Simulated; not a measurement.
Related calculations, starting from BaTiO3 (Barioperovskite).

Symmetry: Amm2, No. 38, orthorhombic system. Conventional cell: a = 3.986 Å, b = 5.674 Å, c = 5.690 Å, α = 90.00°, β = 90.00°, γ = 90.00°. Ba has 12 O at 2.77 to 2.92 Å nearest. Nearest to Ti lie 6 O at 1.93 to 2.09 Å. O has 2 Ti at 2.00 Å and 4 Ba at 2.77 to 2.92 Å nearest. O has 2 Ti at 1.93 to 2.09 Å and 4 Ba at 2.81 to 2.84 Å nearest. Farther neighbours and most contacts between anions are not listed.

```cif
data_structure
_symmetry_space_group_name_H-M 'P 1'
_symmetry_Int_Tables_number 1
_cell_length_a 3.9855
_cell_length_b 4.0178
_cell_length_c 4.0178
_cell_angle_alpha 89.834
_cell_angle_beta 90.000
_cell_angle_gamma 90.000
_cell_volume 64.34
loop_
_atom_site_label
_atom_site_type_symbol
_atom_site_fract_x
_atom_site_fract_y
_atom_site_fract_z
_atom_site_occupancy
Ba1 Ba 0.00000 0.00000 0.00000 1
Ti2 Ti 0.50000 0.51240 0.51240 1
O3 O 0.00000 0.48740 0.48740 1
O4 O 0.50000 0.50524 0.99184 1
O5 O 0.50000 0.99184 0.50524 1
```

The cell and positions come from the Crystallography Open Database and are kept as given unless a step says otherwise. Spin-orbit coupling is left out unless a run names it.

Gaps on one mesh (4×4×4 mesh, 268 empty bands, screening to 150 eV, PAW set soft_1 files) as the start is changed. Program: an electronic-structure code.

| run | U (eV) | start gap (eV) | G0W0 gap (eV) |
| --- | --- | --- | --- |
| LDA | 0 | 1.822 | 3.416 |
| LDA+U(Ti-d,1) | 1 | 1.915 | 3.353 |
| LDA+U(Ti-d,8) | 8 | 2.844 | 2.874 |

Q: Fit the last column against U by a straight line and predict the withheld run, LDA+U(Ti-d,3) (U = 3). How good is the prediction?

Least squares: the means are x = 3 and y = 3.214 eV; Σ(x − x̄)(y − ȳ) = -2.587 and Σ(x − x̄)² = 38, so the slope is -0.06807.

G0W0: 3.418 −0.0681 x eV, with an r.m.s. residual of 0.002 eV. It predicts 3.214 eV; the run gave 3.220 eV, a miss of +0.006 eV, 1 % of the range of the series. The prediction is good.

The slopes are 0.130 (start) and -0.068 (G0W0) eV per unit.

Limits: not at the basis limit; no spin-orbit coupling; coarse k mesh.

Wall times in the study that this comes from, which may hold more runs than are used here (G0W0, BaTiO3, 5 atoms, k-mesh 4×4×4, cutoff 420 eV, 268 empty bands, screening cutoff 150 eV, contour deformation), all on 1 × NVIDIA H100 80GB HBM3 (shared by up to 3 runs) with 4 threads of AMD EPYC 7R13 (Zen 3), shared host:

| level | runs | wall time |
| --- | --- | --- |
| LDA | 1 | 12 s |
| LDA+U | 3 | 13 to 17 s each |

[Paths, hosts, dates, memory and timing lines, banners, echoed tables and standing remarks are left out of the program output.]

[Logs are printed without paths, hosts, clocks, repeated set-up lines and the standing remarks that a program may print on its own settings, such as how far it seeks lower states.]

[Runs of the session that timed out or met a known fault of the program may be left out.]

[Cells called generated may have been cut or substituted from an entry of the Crystallography Open Database or the Materials Project.]

[Hosts, paths, dates, database ids (printed as entryN), source tags and the programs' standing remarks are cut or masked in the printed files.]
